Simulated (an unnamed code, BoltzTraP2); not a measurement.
# Strain and the band edges of Ca2Si

Aim: how do the band edges of Ca2Si move and split under small strains? The cell was relaxed beforehand at this level; its volume lies 6.9 % under that of the starting entry.

Calculated with the unnamed code; DFT LDA, scalar-relativistic, plane waves, PAW.

## 1. Set-up

The structure is cubic, space group Fm-3m (No. 225). The conventional cell has a = 7.003 Å, b = 7.003 Å, c = 7.003 Å, α = 90.00°, β = 90.00°, γ = 90.00°. Nearest to Ca lie 4 Si at 3.03 Å. Si has 8 Ca at 3.03 Å nearest. Farther neighbours are not listed.

## 2. Tighter thresholds

The runs that follow take small differences, which need a base closer to rest than an ordinary relaxation gives.

File input.yaml:

```yaml
crystal:
  lattice:
    - [0.0, 3.5017259192, 3.5017259192]
    - [3.5017259192, 0.0, 3.5017259192]
    - [3.5017259192, 3.5017259192, 0.0]
  atoms:
    - { symbol: Ca, position: [0.75, 0.75, 0.75] }
    - { symbol: Ca, position: [0.25, 0.25, 0.25] }
    - { symbol: Si, position: [0.0, 0.0, 0.0] }
kpoints:
  mp_grid: { grid: [8, 8, 8] }
hamiltonian:
  xc: lda
scf:
  occupations: { method: fixed }
output:
  forces: true
  stress: true
  eigenvalues: true
relax:
  adjacent_minimum: "off"
  f_tol: 0.001
  max_steps: 60
  cell: { stress_tol: 0.01 }
```

The run is started by

```sh
dft run input.yaml --threads 2 --pin off --max-ram 5120MiB --backend cpu --events-out ev --progress --plain --runs-dir out
```

Numbers of over 12 decimals in the logs are rounded to 6 here.

What it wrote:

```text
Engine: dft, aarch64-unknown-linux-gnu
Pseudopotentials: kind: paw
Pseudopotential: Ca, paw, valence charge 10, recommended cutoff 420 eV (normal), Ca.paw
Pseudopotential: Si, paw, valence charge 4, recommended cutoff 420 eV (normal), Si.paw
Functional definition: SPW92
  exchange = slater_x
  correlation = pw_c
Crystal: 3 atoms, lattice volume = 85.877 Å³
Basis set: ecut = 420 eV, 1687 PW (Γ)
[...]
--- Relaxed structure (2 steps of the walk, 2 accepted, 1 SCFs on fresh bases) ---
  F+E_penalty+E_count = -4155.32949413 eV   max|allowed force component| = 1.079e-16 eV/Å   (the final SCF, on the basis selected at the relaxed cell)
  cell:  # Å, volume = 85.8401 Å³
    - [0, 3.501225, 3.501225]
    - [3.501225, 0, 3.501225]
    - [3.501225, 3.501225, 0]
  atoms:
    - { symbol: Ca, position: [0.75, 0.75, 0.75] }
    - { symbol: Ca, position: [0.25, 0.25, 0.25] }
    - { symbol: Si, position: [0, 0, 0] }
[key lines of the parts left out:]
SCF converged after 5 iterations
Free energy (F): -4155.329494 eV
Fermi energy:    5.471336 eV
P = ⅓ Tr σ = 0.0021 GPa (0.021 kbar)
```

It took 3.1 s on 2 threads of Arm Neoverse V2, shared host; peak memory 0.34 GiB; 5.9 s of CPU time.

Little changed from the start: no atom moved by 0.005 Å and no cell edge by 0.1 %.

This step gave:

```yaml
free_energy: -4155.3295 eV
pressure: 0.002095 GPa
energy_per_atom: -1385.1098 eV
volume_per_atom: 28.61 Å³
vbm_k: 0, -0.5, -0.5
cbm_k: 0, -0.5, -0.5
gap_on_the_ground_state_mesh: 0.4009 eV
direct_gap_on_the_ground_state_mesh: 0.4009 eV
```

## 3. Curvature at the band edges

Central differences along 13 directions give the curvature at each extremum. Two step lengths are used, which the caption names.

File input.yaml:

```yaml
crystal:
  lattice:
    - [0.0, 3.5012253179, 3.5012253179]
    - [3.5012253179, 0.0, 3.5012253179]
    - [3.5012253179, 3.5012253179, 0.0]
  atoms:
    - { symbol: Ca, position: [0.75, 0.75, 0.75] }
    - { symbol: Ca, position: [0.25, 0.25, 0.25] }
    - { symbol: Si, position: [0.0, 0.0, 0.0] }
kpoints:
  mp_grid: { grid: [8, 8, 8] }
hamiltonian:
  xc: lda
scf:
  occupations: { method: gaussian, width: 0.01 }
  n_extra_bands: 9
output:
  eigenvalues: true
  eigenstates:
    kpoints:
      - [0.0, -0.5, -0.5]
      - [0.0, -0.495542101, -0.495542101]
      - [0.004457899, -0.5, -0.495542101]
      - [0.004457899, -0.495542101, -0.5]
      - [0.00315221, -0.49684779, -0.493695579]
      - [-0.00315221, -0.49684779, -0.5]
      - [0.00315221, -0.493695579, -0.49684779]
      - [-0.00315221, -0.5, -0.49684779]
      [... 98 more points cut here ...]
checkpoint:
  read: start.run
  write: ck
  compress: false
  write_wavefunctions: false
  write_every: 100000
```

What it wrote:

```text
[...]
Crystal: 3 atoms, lattice volume = 85.840 Å³
Basis set: ecut = 420 eV, 1687 PW (Γ)
Bands: 21, of which v1, the nominal top of the filled ones, is band 12 counted from 1 (11 counted from 0)
Symmetry: 48 space group operations
[...]
k-points: 29 of 512
[...]
--- Band table (eV; the first three rows and the last of 29) ---
  k-point 0: bands = [... 8 lower, -1.2458, 4.9466, 4.9466, 4.9466, 7.1766, 7.1766, 7.3569, 10.4557, ... 5 higher]
  k-point 1: bands = [... 8 lower, -1.1484, 4.6118, 5.0005, 5.0005, 7.2298, 7.2298, 7.8934, 9.9239, ... 5 higher]
  k-point 2: bands = [... 8 lower, -0.8948, 4.0545, 5.1350, 5.1350, 7.3968, 7.3968, 8.6036, 9.5024, ... 5 higher]
  k-point 28: bands = [... 8 lower, -0.2395, 4.1884, 4.1884, 5.1419, 6.4728, 8.0068, 8.0068, 8.9029, ... 5 higher]
[key lines of the parts left out:]
SCF converged after 2 iterations
Free energy (F): -4155.329494 eV
Fermi energy:    5.671892 eV
```

Elapsed: 3.8 s, on 2 threads; peak memory 0.33 GiB.

This step gave:

```
gap                             : 0.4009 eV
least direct gap at the extrema : 0.4009 eV
```

Principal masses from central differences at 0.008 and 0.03 1/Å; none where several bands meet, where no mass tensor could be fitted or where the gap at the point is too small for a parabola. Band extrema:

```
      band  point  k1    k2    k3  valleys in the zone  degeneracy  E - E_VBM (eV)  direct gap there (eV)  m1 (m_e)  m2 (m_e)  m3 (m_e)  DOS mass of one valley (m_e)  conductivity mass (m_e)  non-parabolicity (1/eV)
conduction      X   0  -0.5  -0.5                    3           1          0.4009                 0.4009     0.324     0.324     0.508                         0.376                    0.368                        -
   valence      X   0  -0.5  -0.5                    3           2               0                 0.4009         -         -         -                             -                        -                        -
```

The refined gap is 0.401 eV, within a few meV of the value on the ground-state mesh.

## 4. Strained cell: uniform, +0.5 %

Uniform scaling of the cell gives the volume potentials and the stiffness against it.

The cell differs from the one that the last finished run ended in (a 4.951 → 4.976 Å, b 4.951 → 4.976 Å, c 4.951 → 4.976 Å).

File input.yaml:

```yaml
crystal:
  lattice:
    - [0.0, 3.5187314445, 3.5187314445]
    - [3.5187314445, 0.0, 3.5187314445]
    - [3.5187314445, 3.5187314445, 0.0]
  atoms:
    - { symbol: Ca, position: [0.75, 0.75, 0.75] }
    - { symbol: Ca, position: [0.25, 0.25, 0.25] }
    - { symbol: Si, position: [0.0, 0.0, 0.0] }
kpoints:
  mp_grid: { grid: [8, 8, 8] }
hamiltonian:
  xc: lda
scf:
  occupations: { method: gaussian, width: 0.01 }
  n_extra_bands: 7
output:
  forces: true
  stress: true
  eigenvalues: true
  eigenstates:
    kpoints:
      - [0.0, 0.5, 0.5]
      - [0.5, 0.0, 0.5]
      - [0.5, 0.5, 0.0]
      - [0.0, 0.5, 0.5]
      - [0.5, 0.0, 0.5]
      - [0.5, 0.5, 0.0]
  write_potential: true
  volumetric_format: npy
```

What it wrote:

```text
[...]
Crystal: 3 atoms, lattice volume = 87.134 Å³
Basis set: ecut = 420 eV, 1687 PW (Γ)
Bands: 19, of which v1, the nominal top of the filled ones, is band 12 counted from 1 (11 counted from 0)
Symmetry: 48 space group operations
[...]
k-points: 29 of 512
[...]
k-point 0: bands = [... 8 lower, -1.3374, 4.8455, 4.8455, 4.8455, 7.0606, 7.0606, 7.1761, 10.2782, ... 3 higher]
  k-point 1: bands = [... 8 lower, -1.2421, 4.5061, 4.8975, 4.8975, 7.1123, 7.1123, 7.7121, 9.7527, ... 3 higher]
  k-point 2: bands = [... 8 lower, -0.9942, 3.9455, 5.0269, 5.0269, 7.2751, 7.2751, 8.4255, 9.3296, ... 3 higher]
  k-point 28: bands = [... 8 lower, -0.3533, 4.0715, 4.0715, 5.0154, 6.3635, 7.8690, 7.8690, 8.7562, ... 3 higher]
[key lines of the parts left out:]
SCF converged after 6 iterations
Free energy (F): -4155.327015 eV
Fermi energy:    5.553244 eV
P = ⅓ Tr σ = -0.6079 GPa (-6.079 kbar)
```

Wall time 1.6 s (2 threads); peak memory 0.33 GiB.

From the run's Fermi level; bands 1 to 12 are filled. Levels at the listed points:

```
 k1   k2   k3  band 10 (eV)  band 11 (eV)  band 12 (eV)  band 13 (eV)  band 14 (eV)  band 15 (eV)
  0  0.5  0.5        -2.258       -0.2127       -0.2127        0.2125          1.38         2.304
0.5    0  0.5        -2.258       -0.2127       -0.2127        0.2125          1.38         2.304
0.5  0.5    0        -2.258       -0.2127       -0.2127        0.2125          1.38         2.304
  0  0.5  0.5        -2.258       -0.2127       -0.2127        0.2125          1.38         2.304
0.5    0  0.5        -2.258       -0.2127       -0.2127        0.2125          1.38         2.304
0.5  0.5    0        -2.258       -0.2127       -0.2127        0.2125          1.38         2.304
```

The pressure is -0.61 GPa.

The run ends at a pressure of -0.61 GPa.

## 5. Strained cell: uniform, -0.5 %

The opposite sign, so that central differences cancel the even orders.

The cell differs from the one that the last finished run ended in (a 4.976 → 4.927 Å, b 4.976 → 4.927 Å, c 4.976 → 4.927 Å).

Changes to input.yaml since step 4:

```diff
@@ -2,5 +2,5 @@
   lattice:
-    - [0.0, 3.5187314445, 3.5187314445]
-    - [3.5187314445, 0.0, 3.5187314445]
-    - [3.5187314445, 3.5187314445, 0.0]
+    - [0.0, 3.4837191913, 3.4837191913]
+    - [3.4837191913, 0.0, 3.4837191913]
+    - [3.4837191913, 3.4837191913, 0.0]
   atoms:
```

What it wrote:

```text
[...]
Crystal: 3 atoms, lattice volume = 84.559 Å³
Basis set: ecut = 420 eV, 1639 PW (Γ)
Bands: 19, of which v1, the nominal top of the filled ones, is band 12 counted from 1 (11 counted from 0)
Symmetry: 48 space group operations
[...]
k-points: 29 of 512
[...]
k-point 0: bands = [... 8 lower, -1.1523, 5.0494, 5.0494, 5.0494, 7.2942, 7.2942, 7.5407, 10.6361, ... 3 higher]
  k-point 1: bands = [... 8 lower, -1.0526, 4.7192, 5.1053, 5.1053, 7.3490, 7.3490, 8.0778, 10.0980, ... 3 higher]
  k-point 2: bands = [... 8 lower, -0.7932, 4.1654, 5.2450, 5.2450, 7.5205, 7.5205, 8.7839, 9.6789, ... 3 higher]
  k-point 28: bands = [... 8 lower, -0.1235, 4.3079, 4.3079, 5.2713, 6.5839, 8.1468, 8.1468, 9.0520, ... 3 higher]
[key lines of the parts left out:]
SCF converged after 6 iterations
Free energy (F): -4155.326912 eV
Fermi energy:    5.792971 eV
P = ⅓ Tr σ = 0.6516 GPa (6.516 kbar)
```

The job ended after 1.6 s (2 threads; peak memory 0.33 GiB).

From the run's Fermi level; bands 1 to 12 are filled. Levels at the listed points:

```
 k1   k2   k3  band 10 (eV)  band 11 (eV)  band 12 (eV)  band 13 (eV)  band 14 (eV)  band 15 (eV)
  0  0.5  0.5        -2.282        -0.188        -0.188        0.1879         1.415         2.329
0.5    0  0.5        -2.282        -0.188        -0.188        0.1879         1.415         2.329
0.5  0.5    0        -2.282        -0.188        -0.188        0.1879         1.415         2.329
  0  0.5  0.5        -2.282        -0.188        -0.188        0.1879         1.415         2.329
0.5    0  0.5        -2.282        -0.188        -0.188        0.1879         1.415         2.329
0.5  0.5    0        -2.282        -0.188        -0.188        0.1879         1.415         2.329
```

The pressure is 0.65 GPa.

The run ends at a pressure of 0.65 GPa.

## 6. Strained cell: along z, +0.5 %

A stretch along z lowers the symmetry: it can split degenerate edges and shift valleys on the z axis against those on x and y.

The cell differs from the one that the last finished run ended in (a 4.927 → 4.964 Å, b 4.927 → 4.964 Å, c 4.927 → 4.951 Å).

Changes to input.yaml since step 5:

```diff
@@ -2,5 +2,5 @@
   lattice:
-    - [0.0, 3.4837191913, 3.4837191913]
-    - [3.4837191913, 0.0, 3.4837191913]
-    - [3.4837191913, 3.4837191913, 0.0]
+    - [0.0, 3.5012253179, 3.5187314445]
+    - [3.5012253179, 0.0, 3.5187314445]
+    - [3.5012253179, 3.5012253179, 0.0]
   atoms:
```

What it wrote:

```text
[...]
Crystal: 3 atoms, lattice volume = 86.269 Å³
Basis set: ecut = 420 eV, 1687 PW (Γ)
Bands: 19, of which v1, the nominal top of the filled ones, is band 12 counted from 1 (11 counted from 0)
Symmetry: 16 space group operations
[...]
k-points: 59 of 512
[...]
k-point 0: bands = [... 8 lower, -1.2765, 4.9017, 4.9183, 4.9183, 7.1332, 7.1405, 7.2980, 10.3917, ... 3 higher]
  k-point 1: bands = [... 8 lower, -1.1798, 4.5763, 4.9601, 4.9722, 7.1867, 7.1936, 7.8332, 9.8662, ... 3 higher]
  k-point 2: bands = [... 8 lower, -0.9281, 4.0180, 5.0911, 5.1064, 7.3513, 7.3605, 8.5442, 9.4437, ... 3 higher]
  k-point 58: bands = [... 8 lower, -0.2831, 3.3516, 5.4411, 5.4411, 5.8285, 7.0434, 7.9320, 9.4403, ... 3 higher]
[key lines of the parts left out:]
SCF converged after 6 iterations
Free energy (F): -4155.328910 eV
Fermi energy:    5.634929 eV
P = ⅓ Tr σ = -0.2056 GPa (-2.056 kbar)
```

Wall time 2.8 s (2 threads); peak memory 0.36 GiB; 5.4 s of CPU time.

From the run's Fermi level; bands 1 to 12 are filled. Levels at the listed points:

```
 k1   k2   k3  band 10 (eV)  band 11 (eV)  band 12 (eV)  band 13 (eV)  band 14 (eV)  band 15 (eV)
  0  0.5  0.5        -2.262        -0.218       -0.2105        0.2058         1.379         2.316
0.5    0  0.5        -2.262        -0.218       -0.2105        0.2058         1.379         2.316
0.5  0.5    0        -2.283       -0.1938       -0.1938        0.1936         1.409         2.297
  0  0.5  0.5        -2.262        -0.218       -0.2105        0.2058         1.379         2.316
0.5    0  0.5        -2.262        -0.218       -0.2105        0.2058         1.379         2.316
0.5  0.5    0        -2.283       -0.1938       -0.1938        0.1936         1.409         2.297
```

At this level the gap is 0.39 eV on the k-mesh of the self-consistent run, which can miss the band edges.

## 7. Strained cell: along z, -0.5 %

The opposite sign, so that central differences cancel the even orders.

The cell differs from the one that the last finished run ended in (a 4.964 → 4.939 Å, b 4.964 → 4.939 Å, γ 59.8 → 60.2°).

Changes to input.yaml since step 6:

```diff
@@ -2,4 +2,4 @@
   lattice:
-    - [0.0, 3.5012253179, 3.5187314445]
-    - [3.5012253179, 0.0, 3.5187314445]
+    - [0.0, 3.5012253179, 3.4837191913]
+    - [3.5012253179, 0.0, 3.4837191913]
     - [3.5012253179, 3.5012253179, 0.0]
```

What it wrote:

```text
[...]
Crystal: 3 atoms, lattice volume = 85.411 Å³
Basis set: ecut = 420 eV, 1679 PW (Γ)
Bands: 19, of which v1, the nominal top of the filled ones, is band 12 counted from 1 (11 counted from 0)
Symmetry: 16 space group operations
[...]
k-points: 59 of 512
[...]
k-point 0: bands = [... 8 lower, -1.2148, 4.9752, 4.9752, 4.9919, 7.2126, 7.2171, 7.4193, 10.5061, ... 3 higher]
  k-point 1: bands = [... 8 lower, -1.1166, 4.6474, 5.0292, 5.0415, 7.2660, 7.2722, 7.9551, 9.9812, ... 3 higher]
  k-point 2: bands = [... 8 lower, -0.8611, 4.0913, 5.1638, 5.1791, 7.4333, 7.4422, 8.6637, 9.5600, ... 3 higher]
  k-point 58: bands = [... 8 lower, -0.2012, 3.4524, 5.5019, 5.5019, 5.9167, 7.0960, 8.0459, 9.5018, ... 3 higher]
[key lines of the parts left out:]
SCF converged after 6 iterations
Free energy (F): -4155.328894 eV
Fermi energy:    5.715166 eV
P = ⅓ Tr σ = 0.2141 GPa (2.141 kbar)
```

It took 2.9 s on 2 threads; peak memory 0.36 GiB.

From the run's Fermi level; bands 1 to 12 are filled. Levels at the listed points:

```
 k1   k2   k3  band 10 (eV)  band 11 (eV)  band 12 (eV)  band 13 (eV)  band 14 (eV)  band 15 (eV)
  0  0.5  0.5        -2.284       -0.1964        -0.189         0.189          1.41         2.311
0.5    0  0.5        -2.284       -0.1964        -0.189         0.189          1.41         2.311
0.5  0.5    0        -2.263       -0.2133       -0.2133        0.2015         1.381         2.331
  0  0.5  0.5        -2.284       -0.1964        -0.189         0.189          1.41         2.311
0.5    0  0.5        -2.284       -0.1964        -0.189         0.189          1.41         2.311
0.5  0.5    0        -2.263       -0.2133       -0.2133        0.2015         1.381         2.331
```

The run ends at a pressure of 0.21 GPa.

## 8. Strained cell: shear along [111], +0.5 %

A shear along [111] gives the trigonal potential and C44. The ions follow it, since the sublattices can shift against each other.

The cell differs from the one that the last finished run ended in (a 4.939 → 4.976 Å, b 4.939 → 4.976 Å, c 4.951 → 4.976 Å, α 59.9 → 59.3°, β 59.9 → 59.3°, γ 60.2 → 59.3°).

input.yaml, the sections that differ from step 7:

```yaml
crystal:
  lattice:
    - [0.0350122532, 3.5187314445, 3.5187314445]
    - [3.5187314445, 0.0350122532, 3.5187314445]
    - [3.5187314445, 3.5187314445, 0.0350122532]
  atoms:
    - { symbol: Ca, position: [0.75, 0.75, 0.75] }
    - { symbol: Ca, position: [0.25, 0.25, 0.25] }
    - { symbol: Si, position: [0.0, 0.0, 0.0] }
relax:
  adjacent_minimum: "off"
  f_tol: 0.002
  max_steps: 30
# kpoints, hamiltonian, scf, output: as in step 7
```

What it wrote:

```text
[...]
k-point 64: bands = [... 8 lower, -0.4908, 3.4203, 5.3604, 5.3604, 7.8585, 7.8585, 8.2024, 8.5142, ... 3 higher]
--- Relaxed structure (3 steps of the walk, 3 accepted, 0 SCFs on fresh bases) ---
  F+E_penalty+E_count = -4155.32775652 eV   max|allowed force component| = 1.131e-5 eV/Å
  atoms:
    - { symbol: Ca, position: [0.750497, 0.750497, 0.750497] }
    - { symbol: Ca, position: [0.249503, 0.249503, 0.249503] }
    - { symbol: Si, position: [0, 0, 0] }
[key lines of the parts left out:]
SCF converged after 5 iterations
Free energy (F): -4155.327757 eV
Fermi energy:    5.685642 eV
P = ⅓ Tr σ = 0.0078 GPa (0.078 kbar)
```

It took 8.2 s on 2 threads; peak memory 0.38 GiB.

From the run's Fermi level; bands 1 to 12 are filled. Levels at the listed points:

```
 k1   k2   k3  band 10 (eV)  band 11 (eV)  band 12 (eV)  band 13 (eV)  band 14 (eV)  band 15 (eV)
  0  0.5  0.5        -2.283       -0.2401       -0.1871        0.1871         1.384         2.304
0.5    0  0.5        -2.283       -0.2401       -0.1871        0.1871         1.384         2.304
0.5  0.5    0        -2.283       -0.2401       -0.1871        0.1871         1.384         2.304
  0  0.5  0.5        -2.283       -0.2401       -0.1871        0.1871         1.384         2.304
0.5    0  0.5        -2.283       -0.2401       -0.1871        0.1871         1.384         2.304
0.5  0.5    0        -2.283       -0.2401       -0.1871        0.1871         1.384         2.304
```

[end of part 1 of 2]

[Launcher and loader lines and one remark on files are left out of these logs.]

[Logs are printed without paths, hosts, clocks, repeated set-up lines and the standing remarks that a program may print on its own settings, such as how far it seeks lower states.]

[Hosts, paths, dates, database ids (printed as entryN), source tags and the programs' standing remarks are cut or masked in the printed files.]
